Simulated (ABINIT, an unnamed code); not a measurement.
# BaZrO3 (Pm-3m): response to strain, field and displacements

Aim: elastic and dielectric response of BaZrO3 (Pm-3m).

Calculated with ABINIT 10.8.3; DFT LDA, scalar-relativistic, plane waves, PseudoDojo norm-conserving pseudopotentials.

The experiments to compare with:

For BaZrO3, cubic perovskite (solid-state synthesised powder, 300 K), “EXAFS study of lead-free relaxor ferroelectric BaTi(1-x)Zr(x)O3 at the Zr K-edge” (2006, arxiv:cond-mat/0602127) gives, by X-ray diffraction: lattice constant a (cubic cell parameter) 4.192 ± 0.001 Å.

For BaZrO3, cubic perovskite (ceramic, earlier study, 10 K), “Broadband dielectric spectroscopy of Ba(Zr,Ti)O3: dynamics of relaxors and diffuse ferroelectrics” (2013, arxiv:1312.3131) quotes earlier work: static dielectric constant (static permittivity) about 40 [polycrystalline ceramic; value quoted from the authors' earlier paper].

For BaZrO3, cubic perovskite (polycrystalline, earlier work), “Lattice dynamics and Raman spectrum of BaZrO3 single crystals” (2019, arxiv:1907.02008) quotes earlier work: infrared mode (TO1 at Gamma, T1u) 116 cm⁻¹ [Literature IR value quoted for comparison; temperature and sample not stated in passage]; infrared mode (TO2 at Gamma, T1u) 214 cm⁻¹ [Literature IR value quoted for comparison; temperature and sample not stated in passage]; infrared mode (TO3 at Gamma, T1u) 520 cm⁻¹ [Literature IR value quoted for comparison; temperature and sample not stated in passage].

This is a report of a sequence of runs, with most program output left out.

## (1) The starting structure

Symmetry: Pm-3m, No. 221, cubic system. Conventional cell: a = 4.191 Å, b = 4.191 Å, c = 4.191 Å, α = 90.00°, β = 90.00°, γ = 90.00°. Ba has 12 O at 2.96 Å nearest. Nearest to Zr lie 6 O at 2.10 Å. O has 2 Zr at 2.10 Å and 4 Ba at 2.96 Å nearest. Farther neighbours and most contacts between anions are not listed.

## (2) A first look

A first run with smearing and empty bands tells whether the crystal has a gap, which decides between fixed occupations and smearing later on.

File probe.abi:

```
# ground state
tolvrs 1.0d-08
prtden 1
prtwf 1

# basis, mesh and filling
ecut 44.0
ecutsm 3.0
ngkpt 4 4 4
nshiftk 1
shiftk 0.0 0.0 0.0
istwfk *1
occopt 7
tsmear 0.005
nband 29
nstep 100
diemac 9.0
prtebands 0
prtgsr 0
useylm 1

# cell and atoms
acell 7.920484695 7.920484695 7.920484695
rprim 
    1.0 0.0 0.0
    0.0 1.0 0.0
    0.0 0.0 1.0
ntypat 3
znucl 56 40 8
natom 5
typat 1 2 3 3 3
xred 
    0.0 0.0 0.0
    0.5 0.5 0.5
    0.0 0.5 0.5
    0.5 0.0 0.5
    0.5 0.5 0.0
pp_dirpath "./pseudo"
pseudos "Ba.upf, Zr.upf, O.upf"
```

Launch:

```sh
$ OMP_NUM_THREADS=1 mpirun -n 10 abinit probe.abi > probe.log
```

Read from the output:

```
volume per atom   : 14.73 Å³
pressure          : -4.880 GPa
gap on the k-mesh : 3.104 eV
```

A gap of 3.1 eV opens on this mesh, so the crystal is taken as an insulator.

## (3) Relaxation

The harmonic expansion needs vanishing forces, and a free crystal bears no stress, so cell and atoms are brought to rest. Stress is more sensitive to the basis than forces are: the last 3 Ha under the cutoff are smoothed with ecutsm.

File relax.abi:

```
# relaxation
ionmov 2
optcell 2
dilatmx 1.08
ntime 40
tolmxf 1.0d-05
tolvrs 1.0d-14
prtwf 0
prtden 0
chksymtnons 0

# basis, mesh and filling
ecut 44.0
ecutsm 3.0
ngkpt 6 6 6
nshiftk 1
shiftk 0.0 0.0 0.0
istwfk *1
occopt 1
nband 20
nstep 100
diemac 9.0
prtebands 0
prtgsr 0
useylm 1

# cell and atoms
acell 7.920484695 7.920484695 7.920484695
rprim 
    1.0 0.0 0.0
    0.0 1.0 0.0
    0.0 0.0 1.0
ntypat 3
znucl 56 40 8
natom 5
typat 1 2 3 3 3
xred 
    0.0 0.0 0.0
    0.5 0.5 0.5
    0.0 0.5 0.5
    0.5 0.0 0.5
    0.5 0.5 0.0
pp_dirpath "./pseudo"
pseudos "Ba.upf, Zr.upf, O.upf"
```

Launch:

```sh
$ OMP_NUM_THREADS=1 mpirun -n 16 abinit relax.abi > relax.log
```

The steps of the relaxation:

| step | energy less that of the first step (eV) | largest force (eV/Å) | volume (Å³) |
| --- | --- | --- | --- |
| 1 | 0.0000 | 0.0000 | 73.63 |
| 2 | -0.0256 | 0.0000 | 72.53 |
| 3 | -0.0342 | 0.0000 | 71.41 |
| 4 | -0.0342 | 0.0000 | 71.46 |

| conventional cell, symmetrised | before | after | change |
| --- | --- | --- | --- |
| a (Å) | 4.191 | 4.150 | -1.0 % |
| b (Å) | 4.191 | 4.150 | -1.0 % |
| c (Å) | 4.191 | 4.150 | -1.0 % |
| volume (Å³/atom) | 14.73 | 14.29 | -2.9 % |

The relaxed structure:

```xyz
5
Lattice="4.1497 0.0000 0.0000 0.0000 4.1497 0.0000 0.0000 0.0000 4.1497" Properties=species:S:1:pos:R:3 pbc="T T T"
Ba    0.0000    0.0000    0.0000
Zr    2.0749    2.0749    2.0749
O     0.0000    2.0749    2.0749
O     2.0749    0.0000    2.0749
O     2.0749    2.0749    0.0000
```

This step gave:

```
volume per atom : 14.29 Å³
pressure        : -0.002289 GPa
```

The volume changes by -2.9 % in this run and stands -2.9 % from the first cell.

## (4) Ground state

First-order wavefunctions inherit every error of the ground state, hence the very tight tolvrs. The mesh is shifted off Γ, since shifted meshes converge sums over the zone faster. ecutsm smooths the kinetic energy at the cutoff, which the strain response needs since the basis changes with the cell.

File gs.abi:

```
# ground state
tolvrs 1.0d-16
prtden 1
prtwf 1

# basis, mesh and filling
ecut 44.0
ecutsm 3.0
ngkpt 6 6 6
nshiftk 1
shiftk 0.5 0.5 0.5
istwfk *1
occopt 1
nband 20
nstep 100
diemac 9.0
prtebands 0
prtgsr 0
useylm 1

# cell and atoms
acell 7.841826724 7.841826724 7.841826724
rprim 
    1.0 0.0 0.0
    0.0 1.0 0.0
    0.0 0.0 1.0
ntypat 3
znucl 56 40 8
natom 5
typat 1 2 3 3 3
xred 
    0.0 0.0 0.0
    0.5 0.5 0.5
    0.0 0.5 0.5
    0.5 0.0 0.5
    0.5 0.5 0.0
pp_dirpath "./pseudo"
pseudos "Ba.upf, Zr.upf, O.upf"
```

Launch:

```sh
$ OMP_NUM_THREADS=1 mpirun -n 16 abinit gs.abi > gs.log
```

Read from the output:

- pressure: -0.003776 GPa

The cell stands at -0.0038 GPa, close enough for phonons.

## (5) Empty bands

Empty bands on the ground state's density check that the gap assumed so far is there in this cell.

File gap.abi:

```
# empty bands on the ground state's density
iscf -2
getden_filepath "gso_DEN"
tolwfr 1.0d-12
nbdbuf 2
prtwf 0

# basis, mesh and filling
ecut 44.0
ecutsm 3.0
ngkpt 6 6 6
nshiftk 1
shiftk 0.0 0.0 0.0
istwfk *1
occopt 1
nband 24
nstep 100
diemac 9.0
prtebands 0
prtgsr 0
useylm 1

# cell and atoms
acell 7.841826724 7.841826724 7.841826724
rprim 
    1.0 0.0 0.0
    0.0 1.0 0.0
    0.0 0.0 1.0
ntypat 3
znucl 56 40 8
natom 5
typat 1 2 3 3 3
xred 
    0.0 0.0 0.0
    0.5 0.5 0.5
    0.0 0.5 0.5
    0.5 0.0 0.5
    0.5 0.5 0.0
pp_dirpath "./pseudo"
pseudos "Ba.upf, Zr.upf, O.upf"
```

Launch:

```sh
$ OMP_NUM_THREADS=1 mpirun -n 16 abinit gap.abi > gap.log
```

This step gave:

| Property | Result |
| --- | --- |
| gap on the k-mesh | 3.173 eV |

In this cell the gap on the mesh is 3.2 eV, indirect (smallest direct 3.3 eV), so fixed occupations hold.

## (6) Zone-centre response

The derivative of the wavefunctions by k comes first, since the response to a field is built on it; then the field and the displacements that symmetry doesn't supply are solved at q = 0. Strain perturbations add the elastic tensor; with an inversion centre the piezoelectric one vanishes.

It reads the wavefunctions written in step 4.

File dfpt_gamma.abi:

```
ndtset 2

# common to the responses
getwfk_filepath "gso_WFK"
kptopt 2
nqpt 1
qpt 0.0 0.0 0.0
asr 0
chneut 0

# d/dk
rfelfd1 2
rfdir1 1 1 1
iscf1 -3
tolwfr1 1.0d-20

# displacements, field, strain
rfphon2 1
rfatpol2 1 5
rfdir2 1 1 1
rfelfd2 3
getddk2 1
rfstrs2 3
tolvrs2 1.0d-10
prtwf2 0

# basis, mesh and filling
ecut 44.0
ecutsm 3.0
ngkpt 6 6 6
nshiftk 1
shiftk 0.5 0.5 0.5
istwfk *1
occopt 1
nband 20
nstep 100
diemac 9.0
prtebands 0
prtgsr 0
useylm 1

# cell and atoms
acell 7.841826724 7.841826724 7.841826724
rprim 
    1.0 0.0 0.0
    0.0 1.0 0.0
    0.0 0.0 1.0
ntypat 3
znucl 56 40 8
natom 5
typat 1 2 3 3 3
xred 
    0.0 0.0 0.0
    0.5 0.5 0.5
    0.0 0.5 0.5
    0.5 0.0 0.5
    0.5 0.5 0.0
pp_dirpath "./pseudo"
pseudos "Ba.upf, Zr.upf, O.upf"
```

Launch:

```sh
$ OMP_NUM_THREADS=1 mpirun -n 16 abinit dfpt_gamma.abi > dfpt_gamma.log
```

Read from the output:

* miss of the charge sum rule: 0.008963 e
* largest acoustic frequency at the zone centre before the sum rule: 0.49 cm⁻¹
* highest optical zone-centre mode (no LO-TO term): 524.5 cm⁻¹
* lowest optical zone-centre mode: 98.01 cm⁻¹
* mean high-frequency dielectric constant: 4.886
* largest Born charge in size (third of the trace): 6.107 e

Born charge (rows field, columns displacement), before the sum rule (e), principal values of the symmetric part by kind of site:

| atom | atoms with these values | low | middle | high | mean |
| --- | --- | --- | --- | --- | --- |
| Ba1 | 1 | 2.74 | 2.74 | 2.74 | 2.74 |
| Zr2 | 1 | 6.11 | 6.11 | 6.11 | 6.11 |
| O3 | 3 | -4.79 | -2.02 | -2.02 | -2.94 |

In full for Ba1:

```
2.74 0.00 0.00
0.00 2.74 0.00
0.00 0.00 2.74
```

High-frequency dielectric tensor:

```
4.89 0.00 0.00
0.00 4.89 0.00
0.00 0.00 4.89
```

The acoustic modes at Γ come out as far as 0.5 cm⁻¹ from zero, where they should vanish, a small numerical error; the Born charges miss their sum rule by 0.0090 e, which is good.

## (7) Modes with the sum rule

anaddb reads the merged derivatives, imposes the acoustic sum rule and charge neutrality, and adds the LO-TO term along chosen directions. Relaxed-ion constants follow from the clamped ones, the internal strain and the force constants.

File anaddb.abi:

```
ddb_filepath "gamma_DDB"
output_file "anaddb.abo"
outdata_prefix "anaddb"
asr 1
chneut 1
enunit 2
eivec 1
nph1l 1
qph1l 0.0 0.0 0.0 1.0
dieflag 3
nph2l 3
qph2l 
    1.0 0.0 0.0 0.0
    0.0 0.0 1.0 0.0
    1.0 1.0 1.0 0.0
elaflag 3
instrflag 1
```

File mrgddb.in:

```
gamma_DDB
merged
2
dfpt_gammao_DS2_DDB
gso_DDB
```

Launch:

```sh
$ mrgddb < mrgddb.in > mrgddb.log
$ OMP_NUM_THREADS=1 anaddb anaddb.abi > anaddb.log
```

This step gave:

| Quantity | Value |
| --- | --- |
| mean static dielectric constant | 62.67 |
| highest mode moved by the LO-TO term | 713.7 cm⁻¹ |

No LO-TO term; unit eigenvectors of the mass-weighted matrix, from anaddb's displacements. The modes at Γ (shares of kinetic energy by element, %):

| mode | frequency (cm⁻¹) | symmetry | Ba % | Zr % | O % |
| --- | --- | --- | --- | --- | --- |
| 1 | 0.0 | acoustic | 50 | 33 | 17 |
| 2 | 0.0 | acoustic | 50 | 33 | 17 |
| 3 | 0.0 | acoustic | 50 | 33 | 17 |
| 4 | 98.0 | T1u | 42 | 9 | 49 |
| 5 | 98.0 | T1u | 42 | 9 | 49 |
| 6 | 98.0 | T1u | 42 | 9 | 49 |
| 7 | 174.0 | T2u | 0 | 0 | 100 |
| 8 | 174.0 | T2u | 0 | 0 | 100 |
| 9 | 174.0 | T2u | 0 | 0 | 100 |
| 10 | 195.6 | T1u | 8 | 55 | 37 |
| 11 | 195.6 | T1u | 8 | 55 | 37 |
| 12 | 195.6 | T1u | 8 | 55 | 37 |
| 13 | 524.5 | T1u | 0 | 2 | 97 |
| 14 | 524.5 | T1u | 0 | 2 | 97 |
| 15 | 524.5 | T1u | 0 | 2 | 97 |

Displacements in mode 6 (98.0 cm⁻¹), the largest set to 1:
```
Ba1  0.49  0.00  0.00
Zr2 -0.28  0.00  0.00
O3  -0.59  0.00  0.00
O4  -1.00  0.00  0.00
O5  -1.00  0.00  0.00
```

Displacements in mode 15 (524.5 cm⁻¹), the largest set to 1:
```
Ba1  0.01  0.00  0.00
Zr2  0.07  0.00  0.00
O3  -1.00  0.00  0.00
O4   0.26  0.00  0.00
O5   0.26  0.00  0.00
```

Trace of the oscillator strength, degenerate modes summed. Lines of the infrared spectrum (strongest = 100):

| position (cm⁻¹) | lines merged | IR intensity, relative |
| --- | --- | --- |
| 98 | 3 | 57 |
| 174 | 3 | 0.0 |
| 196 | 3 | 95 |
| 524 | 3 | 100 |

Static dielectric tensor (ions relaxed, fixed cell):

```
62.67  0.00  0.00
 0.00 62.67  0.00
 0.00  0.00 62.67
```

C, clamped ions (GPa):

```
350.3  87.3  87.3   0.0   0.0   0.0
 87.3 350.3  87.3   0.0   0.0   0.0
 87.3  87.3 350.3   0.0   0.0   0.0
  0.0   0.0   0.0  89.3   0.0   0.0
  0.0   0.0   0.0   0.0  89.3   0.0
  0.0   0.0   0.0   0.0   0.0  89.3
```

C, relaxed ions (GPa):

```
350.3  87.3  87.3   0.0   0.0   0.0
 87.3 350.3  87.3   0.0   0.0   0.0
 87.3  87.3 350.3   0.0   0.0   0.0
  0.0   0.0   0.0  89.3   0.0   0.0
  0.0   0.0   0.0   0.0  89.3   0.0
  0.0   0.0   0.0   0.0   0.0  89.3
```

The rule moves no optical mode by more than 0.1 cm⁻¹.

## (8) Sum rules set otherwise (asr 0)

Without the rule the raw error of the acoustic modes shows.

anaddb.abi, as its differences from that of step 7:

```diff
@@ -3,4 +3,4 @@
 outdata_prefix "anaddb"
-asr 1
-chneut 1
+asr 0
+chneut 0
 enunit 2
```

mrgddb.in is that of step 7.

Numbers from this step:

- mean static dielectric constant: 62.60

Zone-centre frequencies as printed; negative means imaginary. Modes:

| mode | frequency (cm⁻¹) |
| --- | --- |
| 1 | 0.49 |
| 2 | 0.49 |
| 3 | 0.49 |
| 4 | 98.01 |
| 5 | 98.01 |
| 6 | 98.01 |
| 7 | 174 |
| 8 | 174 |
| 9 | 174 |
| 10 | 195.6 |
| 11 | 195.6 |
| 12 | 195.6 |
| 13 | 524.5 |
| 14 | 524.5 |
| 15 | 524.5 |

## (9) Finite strains in the unnamed code

Finite strains of the cell give the same constants by another road.

This step: DFT LDA, scalar-relativistic, plane waves, norm-conserving pseudopotentials of its library (PseudoDojo's, some remade) (unnamed code).

File input.yaml:

```yaml
crystal:
  lattice:
    - [4.1497159941, 0.0, 0.0]
    - [0.0, 4.1497159941, 0.0]
    - [0.0, 0.0, 4.1497159941]
  atoms:
    - { symbol: Ba, position: [0.0, 0.0, 0.0] }
    - { symbol: Zr, position: [0.5, 0.5, 0.5] }
    - { symbol: O, position: [0.0, 0.5, 0.5] }
    - { symbol: O, position: [0.5, 0.0, 0.5] }
    - { symbol: O, position: [0.5, 0.5, 0.0] }
kpoints:
  mp_grid: { grid: [6, 6, 6] }
hamiltonian:
  xc: lda
  pseudopotentials: { kind: nc, accuracy: standard }
scf:
  occupations: { method: fixed }
output:
  forces: true
  stress: true
  eigenvalues: true
basis:
  ecutwfc: 1197.301
elastic:
  mode: relaxed_ion
```

Launch:

```sh
$ dft run input.yaml --threads 16 --pin off --max-ram 32768MiB --backend cpu --events-out ev --progress --plain --runs-dir out
```

Wall time 11 s (16 threads); peak memory 1.3 GiB.

This step gave:

| Item | Value |
| --- | --- |
| pressure | -0.5102 GPa |
| gap on the k-mesh | 3.201 eV |

The Voigt bulk modulus by finite strains is 173.1 GPa.

## (10) Side by side

The two runs side by side. Further quantities:

| quantity | ABINIT | unnamed code |
| --- | --- | --- |
| C11 (GPa) | 350.3 | 347.6 |
| C12 (GPa) | 87.26 | 85.86 |
| C13 (GPa) | 87.26 | 85.86 |
| C22 (GPa) | 350.3 | 347.6 |
| C23 (GPa) | 87.26 | 85.86 |
| C33 (GPa) | 350.3 | 347.6 |
| C44 (GPa) | 89.34 | 87.79 |
| C55 (GPa) | 89.34 | 87.79 |
| C66 (GPa) | 89.34 | 87.79 |

## (11) Results

```
space group after relaxation                                           : Pm-3m
volume per atom                                                        : 14.3 Å³
highest optical zone-centre mode (no LO-TO term)                       : 524.5 cm⁻¹
lowest optical zone-centre mode                                        : 98.0 cm⁻¹
highest mode moved by the LO-TO term                                   : 713.7 cm⁻¹
mean high-frequency dielectric constant                                : 4.89
largest Born charge in size (third of the trace)                       : 6.11 e
mean static dielectric constant                                        : 62.7
C11, C33, C44, C12 (relaxed ions)                                      : 350.3, 350.3, 89.34, 87.26 GPa
imaginary optical modes at the zone centre (no q mesh in this session) : none
```

**Reading.** BaZrO3 (Pm-3m) has a bulk modulus of 174.9 GPa (Voigt mean, relaxed ions). With an inversion centre the piezoelectric tensor vanishes by symmetry. At the LDA level the optical modes of BaZrO3 (Pm-3m) at the zone centre (no LO-TO term) run from 98 to 525 cm⁻¹. Along the directions run, the highest mode that the macroscopic field moves lies at 714 cm⁻¹. Lattice motion raises the mean dielectric constant from 4.886 to 62.67. Clamped and relaxed constants agree within 0.5 GPa. Strain response and finite strains agree within 0.8 % of the largest constant. These are harmonic frequencies at zero temperature: anharmonic shifts and linewidths and thermal expansion are left out. Spin-orbit coupling is left out, which can matter for the heavy elements here. The published file for Ba has no f projectors, which tends to make oxide cells too large.

Comparison with the measured values:

| quantity | measured | LDA PseudoDojo norm-conserving, ABINIT |
| --- | --- | --- |
| lattice constant a (Å) | 4.192 | 4.150 (-1.0 %) |
| static dielectric constant (mean of the tensor) | 40 | 62.67 (+56.7 %) |
| infrared mode, TO1 at Gamma, T1u (cm⁻¹) | 116 | 98 (-15.5 %) |
| infrared mode, TO2 at Gamma, T1u (cm⁻¹) | 214 | 196 (-8.6 %) |
| infrared mode, TO3 at Gamma, T1u (cm⁻¹) | 520 | 524 (+0.9 %) |

Measured values from arxiv:cond-mat/0602127 (2006), arxiv:1312.3131 (2013) and arxiv:1907.02008 (2019).

How well it matches: Measured modes were matched to the nearest mode of that symmetry; at LDA PseudoDojo norm-conserving, ABINIT, 3 of them have a partner, and the computed frequencies miss them by 8.3 % on average (mean signed -7.7 %), which is a clear miss. The lattice constant a is off by -1.0 %: fair agreement. The static dielectric constant is off by +56.7 %. The grades are ours: good and fair within 0.7 and 1.5 % for the lattice constant a, 10 and 25 % for the static dielectric constant and 3 and 7 % for the infrared mode. Zero-point motion and thermal expansion (measured at up to 300 K) are not in the computed lattice constants, static dielectric constant and infrared mode.

[Host names and launcher messages were left out of these logs when they were recorded.]

[Logs are printed without paths, hosts, clocks, repeated set-up lines and the standing remarks that a program may print on its own settings, such as how far it seeks lower states.]

[Hosts, paths, dates, database ids (printed as entryN), source tags and the programs' standing remarks are cut or masked in the printed files.]
